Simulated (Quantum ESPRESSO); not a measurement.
# SrHfO3: band edges, effective masses and transport, part 4 of 6

How do electrons and holes move in SrHfO3? Find the band edges, their curvature and the transport coefficients against doping.

Quantum ESPRESSO 7.5; DFT PBEsol, scalar-relativistic, plane waves, GBRV ultrasoft pseudopotentials.

So far, gap on the ground-state mesh (eV): step 2 (a first look on a coarse mesh) 3.68; step 3 (relaxing the structure) 3.75. The relaxed cell has a = 4.095, c = 4.118 Å (conventional setting).

**5. Bands over the whole zone**

Transport needs the bands over the whole zone. They are solved at fixed density on 12×12×12 points, with empty bands.

Input file nscf.in:

```
 &control
  verbosity = 'high'
    calculation='nscf',
    prefix='x',
    outdir='./tmp',
    pseudo_dir='./pseudo',
 /
 &system
  nbnd = 31
    ibrav=0,
    nat=5,
    ntyp=3,
    ecutwfc=45.0,
    ecutrho=270.0,
    occupations='fixed',
 /
 &electrons
  diago_full_acc = .true.
  diago_thr_init = 1.0d-9
    conv_thr=1.0d-12,
    mixing_beta=0.7,
    electron_maxstep=100,
 /
ATOMIC_SPECIES
 Sr     87.6200  Sr.upf
 Hf    178.4900  Hf.upf
 O      15.9990  O.upf
CELL_PARAMETERS angstrom
     4.095339992    0.000000000    0.000000000
     0.000000000    4.095339992    0.000000000
     0.000000000    0.000000000    4.117699578
ATOMIC_POSITIONS crystal
 Sr     0.500000000   0.500000000   0.527994514
 Hf     0.000000000   0.000000000   0.995553245
 O      0.500000000   0.000000000   0.967497038
 O      0.000000000   0.500000000   0.967497038
 O      0.000000000   0.000000000   0.485459165
K_POINTS automatic
 12 12 12 0 0 0
```

Run with:

```sh
OMP_NUM_THREADS=1 mpirun -n 4 pw.x -nk 4 -in nscf.in > nscf.out
```

Output:

```text
[banner, memory and clock lines left out]
Program PWSCF v.7.5

     Atomic positions and unit cell read from directory:
     ./tmp/x.save/

     Message from routine setup:
     using ibrav=0 with symmetry is DISCOURAGED, use correct ibrav instead

     G-vector sticks info

     bravais-lattice index     =            0
     lattice parameter (alat)  =       7.7391  a.u.
     unit-cell volume          =     466.0486 (a.u.)^3
     number of atoms/cell      =            5
     number of atomic types    =            3
     number of electrons       =        40.00
     number of Kohn-Sham states=           31
     kinetic-energy cutoff     =      45.0000  Ry
     charge density cutoff     =     270.0000  Ry
     Exchange-correlation= SLA  PW   PSX  PSC
                           (   1   4  10   8   0   0   0)

     celldm(1)=   7.739071  celldm(2)=   0.000000  celldm(3)=   0.000000
     celldm(4)=   0.000000  celldm(5)=   0.000000  celldm(6)=   0.000000

     crystal axes: (cart. coord. in units of alat)
               a(1) = (   1.000000   0.000000   0.000000 )
               a(2) = (   0.000000   1.000000   0.000000 )
               a(3) = (   0.000000   0.000000   1.005460 )

     reciprocal axes: (cart. coord. in units 2 pi/alat)
               b(1) = (  1.000000  0.000000  0.000000 )
               b(2) = (  0.000000  1.000000  0.000000 )
               b(3) = (  0.000000  0.000000  0.994570 )

     PseudoPot. # 1 for Sr read from file:
     ./pseudo/Sr.upf
     Pseudo is Ultrasoft + core correction, Zval = 10.0
     Using radial grid of  883 points,  6 beta functions with:
                l(1) =   0
                l(2) =   0
                l(3) =   1
                l(4) =   1
                l(5) =   2
                l(6) =   2
     Q(r) pseudized with  6 coefficients,  rinner =    1.400   1.400   1.400
                                                       1.400   1.400

     PseudoPot. # 2 for Hf read from file:
     ./pseudo/Hf.upf
     Pseudo is Ultrasoft + core correction, Zval = 12.0
     Using radial grid of  921 points,  8 beta functions with:
                l(1) =   0
                l(2) =   0
                l(3) =   0
                l(4) =   1
                l(5) =   1
                l(6) =   2
                l(7) =   2
                l(8) =   3
     Q(r) pseudized with  6 coefficients,  rinner =    1.200   1.200   1.200
                                                       1.200   1.200   1.200
                                                       1.200

     PseudoPot. # 3 for O  read from file:
     ./pseudo/O.upf
     Pseudo is Ultrasoft + core correction, Zval =  6.0
     Using radial grid of  737 points,  5 beta functions with:
                l(1) =   0
                l(2) =   0
                l(3) =   1
                l(4) =   1
                l(5) =   2
     Q(r) pseudized with  8 coefficients,  rinner =    0.900   0.900   0.900
                                                       0.900   0.900

     atomic species   valence    mass     pseudopotential
     Sr               10.00    87.62000     Sr( 1.00)
     Hf               12.00   178.49000     Hf( 1.00)
     O                 6.00    15.99900     O ( 1.00)

      8 Sym. Ops. (no inversion) found

   Cartesian axes

     site n.     atom                  positions (alat units)
         1        Sr     tau(   1) = (   0.5000000   0.5000000   0.5308772  )
         2        Hf     tau(   2) = (   0.0000000   0.0000000   1.0009887  )
         3        O      tau(   3) = (   0.5000000   0.0000000   0.9727793  )
         4        O      tau(   4) = (   0.0000000   0.5000000   0.9727793  )
         5        O      tau(   5) = (   0.0000000   0.0000000   0.4881097  )

   Crystallographic axes

     site n.     atom                  positions (cryst. coord.)
         1        Sr     tau(   1) = (  0.5000000  0.5000000  0.5279945  )
         2        Hf     tau(   2) = (  0.0000000  0.0000000  0.9955532  )
         3        O      tau(   3) = (  0.5000000  0.0000000  0.9674970  )
         4        O      tau(   4) = (  0.0000000  0.5000000  0.9674970  )
         5        O      tau(   5) = (  0.0000000  0.0000000  0.4854592  )

     number of k points=   196
                       cart. coord. in units 2pi/alat
        k(    1) = (   0.0000000   0.0000000   0.0000000), wk =   0.0011574
        k(    2) = (   0.0000000   0.0000000   0.0828808), wk =   0.0023148
        k(    3) = (   0.0000000   0.0000000   0.1657616), wk =   0.0023148
        k(    4) = (   0.0000000   0.0000000   0.2486425), wk =   0.0023148
        k(    5) = (   0.0000000   0.0000000   0.3315233), wk =   0.0023148
        k(    6) = (   0.0000000   0.0000000   0.4144041), wk =   0.0023148
        [...]

                       cryst. coord.
        k(    1) = (   0.0000000   0.0000000   0.0000000), wk =   0.0011574
        k(    2) = (   0.0000000   0.0000000   0.0833333), wk =   0.0023148
        k(    3) = (   0.0000000   0.0000000   0.1666667), wk =   0.0023148
        k(    4) = (   0.0000000   0.0000000   0.2500000), wk =   0.0023148
        k(    5) = (   0.0000000   0.0000000   0.3333333), wk =   0.0023148
        k(    6) = (   0.0000000   0.0000000   0.4166667), wk =   0.0023148
        [...]

     Dense  grid:    34921 G-vectors     FFT dimensions: (  45,  45,  45)

     Smooth grid:    19037 G-vectors     FFT dimensions: (  36,  36,  36)

     Dynamical RAM for                 wfc:       1.12 MB

     Dynamical RAM for     wfc (w. buffer):       1.12 MB

     Dynamical RAM for           str. fact:       1.60 MB

     Dynamical RAM for           local pot:       0.00 MB

     Dynamical RAM for          nlocal pot:       3.01 MB

     Dynamical RAM for                qrad:       9.50 MB

     Dynamical RAM for          rho,v,vnew:       3.68 MB

     Dynamical RAM for           G-vectors:       2.14 MB

     Dynamical RAM for          h,s,v(r/c):       0.18 MB

     Dynamical RAM for          <psi|beta>:       0.04 MB

     Dynamical RAM for                 psi:       2.25 MB

     Dynamical RAM for                hpsi:       2.25 MB

     Dynamical RAM for                spsi:       2.25 MB

     Dynamical RAM for      wfcinit/wfcrot:       2.27 MB

     Dynamical RAM for           addusdens:      51.15 MB

     Check: negative core charge=   -0.000002

     The potential is recalculated from file :
     ./tmp/x.save/charge-density

     negative rho (up, down):  1.821E-01 0.000E+00
     Starting wfcs are   38 randomized atomic wfcs

     Band Structure Calculation
     Davidson diagonalization with overlap

     Computing kpt #:     1  of    49 on this pool

     Computing kpt #:     2  of    49 on this pool

     Computing kpt #:     3  of    49 on this pool

     Computing kpt #:     4  of    49 on this pool

     Computing kpt #:     5  of    49 on this pool

     Computing kpt #:     6  of    49 on this pool

     Computing kpt #:     7  of    49 on this pool

     Computing kpt #:     8  of    49 on this pool

     Computing kpt #:     9  of    49 on this pool

     Computing kpt #:    10  of    49 on this pool

     Computing kpt #:    11  of    49 on this pool

     Computing kpt #:    12  of    49 on this pool

     Computing kpt #:    13  of    49 on this pool

     Computing kpt #:    14  of    49 on this pool

     Computing kpt #:    15  of    49 on this pool

     Computing kpt #:    16  of    49 on this pool

[...]
Computing kpt #:    42  of    49 on this pool

     Computing kpt #:    43  of    49 on this pool

     Computing kpt #:    44  of    49 on this pool

     Computing kpt #:    45  of    49 on this pool

     Computing kpt #:    46  of    49 on this pool

     Computing kpt #:    47  of    49 on this pool

     Computing kpt #:    48  of    49 on this pool

     Computing kpt #:    49  of    49 on this pool

     ethr =  1.00E-09,  avg # of iterations = 26.4

     End of band structure calculation

          k = 0.0000 0.0000 0.0000 (  2373 PWs)   bands (ev):

   -50.2072 -23.7098 -19.0871 -19.0871 -19.0786  -7.5845  -6.8742  -6.8349
    -5.7004  -5.7004  -5.6319   7.2406   7.2835   7.2835   8.2112   8.2560
     8.2560   8.9774   8.9774   9.0358  13.0625  13.2506  13.2506  13.8974
    14.4756  14.4871  18.0039  18.0350  18.0350  18.4450  18.4895

          k = 0.0000 0.0000 0.0829 (  2377 PWs)   bands (ev):

   -50.2072 -23.7092 -19.0890 -19.0868 -19.0868  -7.5860  -6.8725  -6.8011
    -5.6991  -5.6991  -5.5987   7.1518   7.2695   7.2695   8.1620   8.1842
     8.1842   8.7955   8.9630   8.9630  13.0920  13.4173  13.4173  14.0541
    14.5716  14.5939  17.9196  18.0626  18.0626  18.4903  18.6796

          k = 0.0000 0.0000 0.1658 (  2389 PWs)   bands (ev):

   -50.2071 -23.7076 -19.1171 -19.0858 -19.0858  -7.6077  -6.8678  -6.6809
    -5.6955  -5.6955  -5.5137   6.8796   7.2314   7.2314   7.9988   7.9988
     8.0333   8.2394   8.9317   8.9317  13.1761  13.8683  13.8683  14.4700
    14.8500  14.8857  17.6911  18.1235  18.1235  18.4919  19.2332

          k = 0.0000 0.0000 0.2486 (  2385 PWs)   bands (ev):

   -50.2069 -23.7055 -19.1547 -19.0844 -19.0844  -7.6615  -6.8615  -6.4702
    -5.6906  -5.6906  -5.4085   6.4117   7.1806   7.1806   7.6893   7.7690
     7.7690   7.8697   8.8998   8.8998  13.3016  14.4954  14.4954  15.0147
    15.2875  15.3165  17.3803  18.1609  18.1609  18.4927  19.7535

     [... levels at further points cut ...]
          k =-0.5000-0.5000-0.4973 (  2344 PWs)   bands (ev):

   -50.2055 -23.6784 -19.2396 -19.2396 -19.2203  -6.2621  -6.2621  -5.9105
    -5.8878  -5.5750  -5.5750   4.7914   5.3884   5.4615   5.7796   5.8411
     5.8411   9.2570   9.3165   9.3165  15.5962  15.5962  15.6435  17.1252
    17.5586  17.5586  18.0225  18.2884  18.3299  22.1337  22.1337

     highest occupied, lowest unoccupied level (ev):     9.3165   13.0625

     XML data file, pseudopotentials, collected wavefunctions
```

Wall time 39 s (4 MPI ranks of Arm Neoverse V1, shared host); peak memory 0.11 GiB; 2.6 min of CPU time.

Numbers from this step:

```yaml
gap_on_the_band_mesh: 3.746 eV
```

[end of part 4 of 6]

[Launcher and loader lines and one remark on files are left out of these logs.]

[Logs are printed without paths, hosts, clocks, repeated set-up lines and the standing remarks that a program may print on its own settings, such as how far it seeks lower states.]

[Hosts, paths, dates, database ids (printed as entryN), source tags and the programs' standing remarks are cut or masked in the printed files.]
